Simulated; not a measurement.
# Moving the knobs of a GW run on CrPbO4 (Crocoite)

A base run on CrPbO4 (Crocoite), then changed inputs.

Program: an electronic-structure code. Level of theory: G0W0 on LDA, plane waves, PAW. Results are calculated unless marked as measured.

### 1. Starting point

The structure is monoclinic, space group P2_1/c (No. 14). Conventional cell: a = 6.790 Å, b = 7.430 Å, c = 8.718 Å, α = 90.00°, β = 127.10°, γ = 90.00°. Cr has 4 O at 1.63 to 1.66 Å nearest. Pb has 6 O at 2.46 to 2.73 Å nearest. Nearest to O lie 1 Cr at 1.66 Å and 2 Pb at 2.46 to 2.54 Å. Nearest to O lie 1 Cr at 1.64 Å and 1 Pb at 2.47 Å. Nearest to O lie 1 Cr at 1.64 Å and 1 Pb at 2.53 Å. Nearest to O lie 1 Cr at 1.63 Å and 2 Pb at 2.56 to 2.73 Å. Farther neighbours and most contacts between anions are not listed.

Geometry: measured cell, ions relaxed with LDA. The runs that relaxed it are not among those shown. Spin-orbit coupling is left out unless a step names it. The default PAW set here is soft_2. Its files were made with PBE.

### 2. The base run: 2×2×2 mesh, 918 empty bands, screening to 110 eV

Now the one-shot GW correction: screening in the RPA, then the self-energy of the levels asked for.

Input file input.yaml:

```yaml
crystal:
  lattice:
    - [6.79, 0.0, 0.0]
    - [0.0, 7.43, 0.0]
    - [-5.2586571924, 0.0, 6.9533725059]
  atoms:
    - { symbol: Cr, position: [0.6827455781, 0.1648256637, 0.7987421291] }
    - { symbol: Cr, position: [0.3172544219, 0.6648256637, 0.7012578709] }
    - { symbol: Cr, position: [0.3172544219, 0.8351743363, 0.2012578709] }
    - { symbol: Cr, position: [0.6827455781, 0.3351743363, 0.2987421291] }
    - { symbol: Pb, position: [0.1871410961, 0.1341125341, 0.7842370291] }
    - { symbol: Pb, position: [0.8128589039, 0.6341125341, 0.7157629709] }
    - { symbol: Pb, position: [0.8128589039, 0.8658874659, 0.2157629709] }
    - { symbol: Pb, position: [0.1871410961, 0.3658874659, 0.2842370291] }
    - { symbol: O, position: [0.6494316439, 0.0945511798, 0.9623487129] }
    - { symbol: O, position: [0.3505683561, 0.5945511798, 0.5376512871] }
    - { symbol: O, position: [0.3505683561, 0.9054488202, 0.0376512871] }
    - { symbol: O, position: [0.6494316439, 0.4054488202, 0.4623487129] }
    - { symbol: O, position: [0.8549356126, 0.3467126587, 0.8754310506] }
    - { symbol: O, position: [0.1450643874, 0.8467126587, 0.6245689494] }
    - { symbol: O, position: [0.1450643874, 0.6532873413, 0.1245689494] }
    - { symbol: O, position: [0.8549356126, 0.1532873413, 0.3754310506] }
    - { symbol: O, position: [0.1828208078, 0.5129152685, 0.7454805302] }
    - { symbol: O, position: [0.8171791922, 1.0129152685, 0.7545194698] }
    - { symbol: O, position: [0.8171791922, 0.4870847315, 0.2545194698] }
    - { symbol: O, position: [0.1828208078, -0.0129152685, 0.2454805302] }
    - { symbol: O, position: [0.4038137271, 0.2105375638, 0.6106746281] }
    - { symbol: O, position: [0.5961862729, 0.7105375638, 0.8893253719] }
    - { symbol: O, position: [0.5961862729, 0.7894624362, 0.3893253719] }
    - { symbol: O, position: [0.4038137271, 0.2894624362, 0.1106746281] }
kpoints:
  mp_grid: { grid: [2, 2, 2] }
hamiltonian:
  xc: lda
scf:
  occupations: { method: fixed }
gw:
  n_empty_bands: 918
  ecut_chi: 110.0
  qp_bands: [v4, c4]
  qp_kpoints: band_edges
  screening: { model: contour_deformation }
```

Started as:

```sh
$ dft run input.yaml --threads 24 --pin off --max-ram 82944MiB --backend cuda --events-out ev --progress --plain --runs-dir out --devices 1 --max-vram 78GiB
```

Numbers of over 12 decimals in the logs are rounded to 6 here.

The log of the run:

```text
GPUs: using 1 of 1 available (devices: 1).
Engine: dft, aarch64-unknown-linux-gnu
Pseudopotentials: kind: paw
Pseudopotential: Cr, paw, valence charge 14, recommended cutoff 420 eV (normal), Cr.paw
Pseudopotential: Pb, paw, valence charge 14, recommended cutoff 420 eV (normal), Pb.paw
Pseudopotential: O, paw, valence charge 6, recommended cutoff 420 eV (normal), O.paw
Functional definition: SPW92
  exchange = slater_x
  correlation = pw_c
[...]
Crystal: 24 atoms, lattice volume = 350.796 Å³
Basis set: ecut = 420 eV, 6843 PW (Γ)
Bands: 128, of which v1, the nominal top of the filled ones, is band 104 counted from 1 (103 counted from 0)
Symmetry: 4 space group operations
Space group: P21/c (ITA 14), of the structure as read, at distance tolerance 7.1e-5 Å
k-points: 8
Non-local potential: Cr, projectors of the file, l = 0: 3, l = 1: 2, l = 2: 3, l = 3: 1
Non-local potential: Pb, projectors of the file, l = 0: 2, l = 1: 2, l = 2: 2, l = 3: 2
Non-local potential: O, projectors of the file, l = 0: 2, l = 1: 2, l = 2: 1
PAW form: soft (Blöchl's): semilocal exchange-correlation on the pseudo side does not see the compensation charge
PAW frozen core: Cr, regenerated for the run's functional, and the local potential with it (the file was generated under x = pbe(κ = 0.804, μ = 0.219515), c = pbe(β = 0.066725))
PAW frozen core: Pb, regenerated for the run's functional, and the local potential with it (the file was generated under x = pbe(κ = 0.804, μ = 0.219515), c = pbe(β = 0.066725))
PAW frozen core: O, regenerated for the run's functional, and the local potential with it (the file was generated under x = pbe(κ = 0.804, μ = 0.219515), c = pbe(β = 0.066725))
PAW one-centre angular grid: Cr, 590 points (default); XC on 64 Gauss nodes
PAW one-centre angular grid: Pb, 590 points (default); XC on 64 Gauss nodes
PAW one-centre angular grid: O, 110 points (default); XC on 64 Gauss nodes
Initial density: superposition of atomic densities (neutral atoms: chi_scale 0, normalization atom), corrected by the library's trained network
Initial wavefunctions: pseudopotential atomic-orbital guess
[...]
Functional: x = slater, c = lda
SCF iter   1: F=—  HF=-68584.890297 eV  |F-HF|=—  |Δ(HF+E_count)|=         —  Δρ=1.95e-2  dr2=1.33e0  ethr=1.77e-3  ⟨swp⟩=5.0  Hψ=3590  notcnv=0  defer=167
preconditioner: auto → Resta (q_TF=auto, 2.501 Å⁻¹)  ε∞=5.9  [insulator: Δε(μ)=1.662 eV  Ē_g=11.895 eV  n_scr=90 (ndim 8)  ℏωp=26.3 eV  f_vac=0.081  ε∞_Penn≈5.9]
SCF iter   2: F=—  HF=-68584.942695 eV  |F-HF|=—  |Δ(HF+E_count)|=   5.24e-2  Δρ=2.66e-2  dr2=2.58e0  ethr=6.39e-4  ⟨swp⟩=2.0  Hψ=1601  notcnv=0  defer=131
SCF iter   3: F=—  HF=-68584.675790 eV  |F-HF|=—  |Δ(HF+E_count)|=   2.67e-1  Δρ=5.04e-3  dr2=7.38e-2  ethr=6.39e-4  ⟨swp⟩=2.0  Hψ=1355  notcnv=0  defer=130
SCF iter   4: F=—  HF=-68584.659543 eV  |F-HF|=—  |Δ(HF+E_count)|=   1.62e-2  Δρ=1.39e-3  dr2=4.76e-3  ethr=3.55e-5  ⟨swp⟩=2.0  Hψ=1299  notcnv=0  defer=172
SCF iter   5: F=—  HF=-68584.659103 eV  |F-HF|=—  |Δ(HF+E_count)|=   4.39e-4  Δρ=9.99e-4  dr2=3.52e-3  ethr=2.29e-6  ⟨swp⟩=2.0  Hψ=1579  notcnv=0  defer=176
SCF iter   6: F=—  HF=-68584.658605 eV  |F-HF|=—  |Δ(HF+E_count)|=   4.98e-4  Δρ=2.24e-4  dr2=1.62e-4  ethr=1.69e-6  ⟨swp⟩=2.0  Hψ=1275  notcnv=0  defer=159
[...]
SCF iter  10: F=—  HF=-68584.658620 eV  |F-HF|=—  |Δ(HF+E_count)|=   3.55e-7  Δρ=1.15e-5  dr2=6.18e-7  ethr=1.38e-9  ⟨swp⟩=2.0  Hψ=1312  notcnv=0  defer=128
SCF iter  11: F=—  HF=-68584.658620 eV  |F-HF|=—  |Δ(HF+E_count)|=   1.04e-7  Δρ=1.46e-5  dr2=7.58e-7  ethr=2.97e-10  ⟨swp⟩=2.0  Hψ=1528  notcnv=0  defer=128
SCF iter  12: F=-68584.658620 eV  HF=-68584.658620 eV  |F-HF|=1.14e-8  |Δ(HF+E_count)|=   9.85e-8  Δρ=2.81e-6  dr2=3.42e-8  ethr=4.81e-11  ⟨swp⟩=7.8  Hψ=4155  notcnv=0
SCF 1 converged in 12 iterations: F = -68584.658620 eV  dr2 = 3.42e-8
[...]
NSCF: frozen V_eff on 8 k-points
[...]
SCF converged after 12 iterations
[...]
1   101      4.8091   -25.0281     4.1835   -20.6506  0.7000     4.6141     4.6151  root
     1   102      4.8091   -25.0281     4.1835   -20.6506  0.7000     4.6141     4.6151  root
     1   103      4.9616   -25.0849     4.1127   -20.7834  0.7019     4.7719     4.7728  root
     1   104      4.9616   -25.0849     4.1127   -20.7834  0.7019     4.7719     4.7728  root
     1   105      7.9401   -18.7589    -5.2850   -25.6465  0.7001     9.6541     9.5427  root ?
     1   106      7.9401   -18.7589    -5.2850   -25.6465  0.7001     9.6541     9.5427  root ?
     1   107      8.1604   -19.0858    -5.2458   -25.9190  0.6942     9.8658     9.7479  root ?
     1   108      8.1604   -19.0858    -5.2458   -25.9190  0.6942     9.8658     9.7479  root ?
     2   101      4.9017   -25.3964     4.4466   -20.7307  0.6967     4.6814     4.6826  root
     2   102      4.9017   -25.3964     4.4466   -20.7307  0.6967     4.6814     4.6826  root
     2   103      5.1113   -24.1985     3.0995   -21.0054  0.7214     5.0176     5.0178  root
     2   104      5.1113   -24.1985     3.0995   -21.0054  0.7214     5.0176     5.0178  root
     2   105      7.9501   -18.7470    -5.1239   -25.4501  0.7014     9.6348     9.5292  root ?
     2   106      7.9501   -18.7470    -5.1239   -25.4501  0.7014     9.6348     9.5292  root ?
     2   107      8.0233   -18.8308    -5.2327   -25.6557  0.7004     9.7259     9.6155  root ?
     2   108      8.0233   -18.8308    -5.2327   -25.6557  0.7004     9.7259     9.6155  root ?
[...]
7   101      4.8554   -24.9917     4.0384   -20.7614  0.7039     4.6626     4.6635  root
     7   102      4.8554   -24.9917     4.0384   -20.7614  0.7039     4.6626     4.6635  root
     7   103      5.4068   -23.8447     2.9307   -20.8023  0.7295     5.2948     5.2951  root
     7   104      5.4068   -23.8447     2.9307   -20.8023  0.7295     5.2948     5.2951  root
     7   105      7.7146   -18.3605    -5.2939   -25.2418  0.7076     9.4050     9.3021  root ?
     7   106      7.7146   -18.3605    -5.2939   -25.2418  0.7076     9.4050     9.3021  root ?
     7   107      7.7648   -18.3111    -5.2203   -25.1081  0.7077     9.4425     9.3415  root ?
     7   108      7.7648   -18.3111    -5.2203   -25.1081  0.7077     9.4425     9.3415  root ?
```

Elapsed: 16 s, on 1 × NVIDIA GB200 (shared by 2 runs) with 24 threads of Arm Neoverse V2, shared host; peak memory 3.5 GiB.

Reading the cycles: dr2 is the Hartree energy of the density residual (eV), the measure of convergence; HF is the Harris–Foulkes estimate of the energy, which meets the free energy F at convergence.

Numbers from this step:

```yaml
bands_summed: 1022
rpa_eps_infinity_on_this_mesh_eigenvalues: 4.630, 4.956, 6.658
plane_waves_in_the_screening_matrix: 921
q_points_in_the_mesh: 8
g0w0_gap_on_the_mesh: 3.471 eV
k_of_the_valence_top: -0.5, 0, -0.5
k_of_the_conduction_bottom: -0.5, 0, 0
starting_gap_on_the_mesh: 1.794 eV
z_at_the_valence_top: 0.7324
z_at_the_conduction_bottom: 0.7186
least_direct_g0w0_gap_on_the_computed_points: 3.550 eV
```

The gap on the mesh goes from 1.79 eV to 3.47 eV, a correction of +1.68 eV. Between the two edge states, bare exchange in place of the xc potential would open the gap by 9.71 eV, and correlation takes back 8.03 eV.

### 3. Variant: low screening cutoff

Changes to input.yaml since step 2:

```diff
@@ -37,4 +37,4 @@
 gw:
-  n_empty_bands: 918
-  ecut_chi: 110.0
+  n_empty_bands: 1047
+  ecut_chi: 40
   qp_bands: [v4, c4]
```

The log of the run:

```text
GPUs: using 1 of 1 available (devices: 1).
[...]
Crystal: 24 atoms, lattice volume = 350.796 Å³
Basis set: ecut = 420 eV, 6843 PW (Γ)
Bands: 128, of which v1, the nominal top of the filled ones, is band 104 counted from 1 (103 counted from 0)
[... 1 set-up line as in the run before ...]
[...]
k-points: 8
[...]
SCF iter   1: F=—  HF=-68584.890297 eV  |F-HF|=—  |Δ(HF+E_count)|=         —  Δρ=1.95e-2  dr2=1.33e0  ethr=1.77e-3  ⟨swp⟩=5.0  Hψ=3590  notcnv=0  defer=167
[...]
SCF iter   6: F=—  HF=-68584.658605 eV  |F-HF|=—  |Δ(HF+E_count)|=   4.98e-4  Δρ=2.24e-4  dr2=1.62e-4  ethr=1.69e-6  ⟨swp⟩=2.0  Hψ=1275  notcnv=0  defer=159
[...]
SCF iter  10: F=—  HF=-68584.658620 eV  |F-HF|=—  |Δ(HF+E_count)|=   3.55e-7  Δρ=1.15e-5  dr2=6.18e-7  ethr=1.38e-9  ⟨swp⟩=2.0  Hψ=1312  notcnv=0  defer=128
[...]
SCF iter  12: F=-68584.658620 eV  HF=-68584.658620 eV  |F-HF|=1.14e-8  |Δ(HF+E_count)|=   9.85e-8  Δρ=2.81e-6  dr2=3.42e-8  ethr=4.81e-11  ⟨swp⟩=7.8  Hψ=4155  notcnv=0
SCF 1 converged in 12 iterations: F = -68584.658620 eV  dr2 = 3.42e-8
[...]
NSCF: frozen V_eff on 8 k-points
[...]
SCF converged after 12 iterations
[...]
1   101      4.8091   -25.0281     4.2343   -20.6506  0.7145     4.6654     4.6659  root
     1   102      4.8091   -25.0281     4.2343   -20.6506  0.7145     4.6654     4.6659  root
     1   103      4.9616   -25.0849     4.1623   -20.7834  0.7167     4.8220     4.8225  root
     1   104      4.9616   -25.0849     4.1623   -20.7834  0.7167     4.8220     4.8225  root
     1   105      7.9401   -18.7589    -4.9294   -25.6465  0.7165    10.0273     9.8983  root ?
     1   106      7.9401   -18.7589    -4.9294   -25.6465  0.7165    10.0273     9.8983  root ?
     1   107      8.1604   -19.0858    -4.9017   -25.9190  0.7112    10.2315    10.0919  root ?
     1   108      8.1604   -19.0858    -4.9017   -25.9190  0.7112    10.2315    10.0919  root ?
     2   101      4.9017   -25.3964     4.4775   -20.7307  0.7116     4.7125     4.7135  root
     2   102      4.9017   -25.3964     4.4775   -20.7307  0.7116     4.7125     4.7135  root
     2   103      5.1113   -24.1985     3.2173   -21.0054  0.7353     5.1356     5.1356  root
     2   104      5.1113   -24.1985     3.2173   -21.0054  0.7353     5.1356     5.1356  root
     2   105      7.9501   -18.7470    -4.7833   -25.4501  0.7179     9.9980     9.8699  root ?
     2   106      7.9501   -18.7470    -4.7833   -25.4501  0.7179     9.9980     9.8699  root ?
     2   107      8.0233   -18.8308    -4.8864   -25.6557  0.7169    10.0895     9.9618  root ?
     2   108      8.0233   -18.8308    -4.8864   -25.6557  0.7169    10.0895     9.9618  root ?
[...]
7   101      4.8554   -24.9917     4.0925   -20.7614  0.7184     4.7172     4.7176  root
     7   102      4.8554   -24.9917     4.0925   -20.7614  0.7184     4.7172     4.7176  root
     7   103      5.4068   -23.8447     3.0504   -20.8023  0.7433     5.4148     5.4148  root
     7   104      5.4068   -23.8447     3.0504   -20.8023  0.7433     5.4148     5.4148  root
     7   105      7.7146   -18.3605    -4.9105   -25.2418  0.7238     9.8035     9.6855  root ?
     7   106      7.7146   -18.3605    -4.9105   -25.2418  0.7238     9.8035     9.6855  root ?
     7   107      7.7648   -18.3111    -4.8485   -25.1081  0.7238     9.8324     9.7133  root ?
     7   108      7.7648   -18.3111    -4.8485   -25.1081  0.7238     9.8324     9.7133  root ?
```

Elapsed: 15 s, on 1 × NVIDIA GB200 (shared by 2 runs) with 24 threads; peak memory 3.2 GiB.

Against the base:

| setting | base | variant |
| --- | --- | --- |
| empty bands | 918 | 1047 |
| screening cutoff (eV) | 110.0 | 40 |

```
                                    quantity  variant   base
                    starting gap on the mesh    1.794  1.794
                        G0W0 gap on the mesh    3.733  3.471
least direct G0W0 gap on the computed points    3.815  3.550
                        Z at the valence top    0.746  0.732
                  Z at the conduction bottom    0.734  0.719
```

### 4. Summary of results

```yaml
base: 3.47 eV, 16 s
low_screening_cutoff: 3.73 eV, 15 s
```

What this shows: Low screening cutoff: the gap moves by +0.26 eV; such settings are too crude to quote. The variant differs from the base in empty bands and screening cutoff together, so the change can't be laid to one of them. All runs here use a coarse mesh and modest cutoffs; they test settings and are not final values. The 2×2×2 mesh is coarse for this cell (its supercell is 14 Å along the shortest edge). The RPA ε∞ on it, from the LDA start, is 4.63, 4.96 and 6.66; such meshes misread the long-range screening, most where the gap is narrow. The runs have no spin polarisation. For a closed low-spin shell that is the natural state; where a d or f shell is open it is a constraint, and the gap is then not the crystal's own. With d states at the gap, one-shot GW leans hard on its start. The many-body steps are scalar-relativistic: spin-orbit coupling is not in them.

[Paths, hosts, dates, memory and timing lines, banners, echoed tables and standing remarks are left out of the program output.]

[Logs are printed without paths, hosts, clocks, repeated set-up lines and the standing remarks that a program may print on its own settings, such as how far it seeks lower states.]

[Runs of the session that timed out or met a known fault of the program may be left out.]

[Cells called generated may have been cut or substituted from an entry of the Crystallography Open Database or the Materials Project.]

[Hosts, paths, dates, database ids (printed as entryN), source tags and the programs' standing remarks are cut or masked in the printed files.]
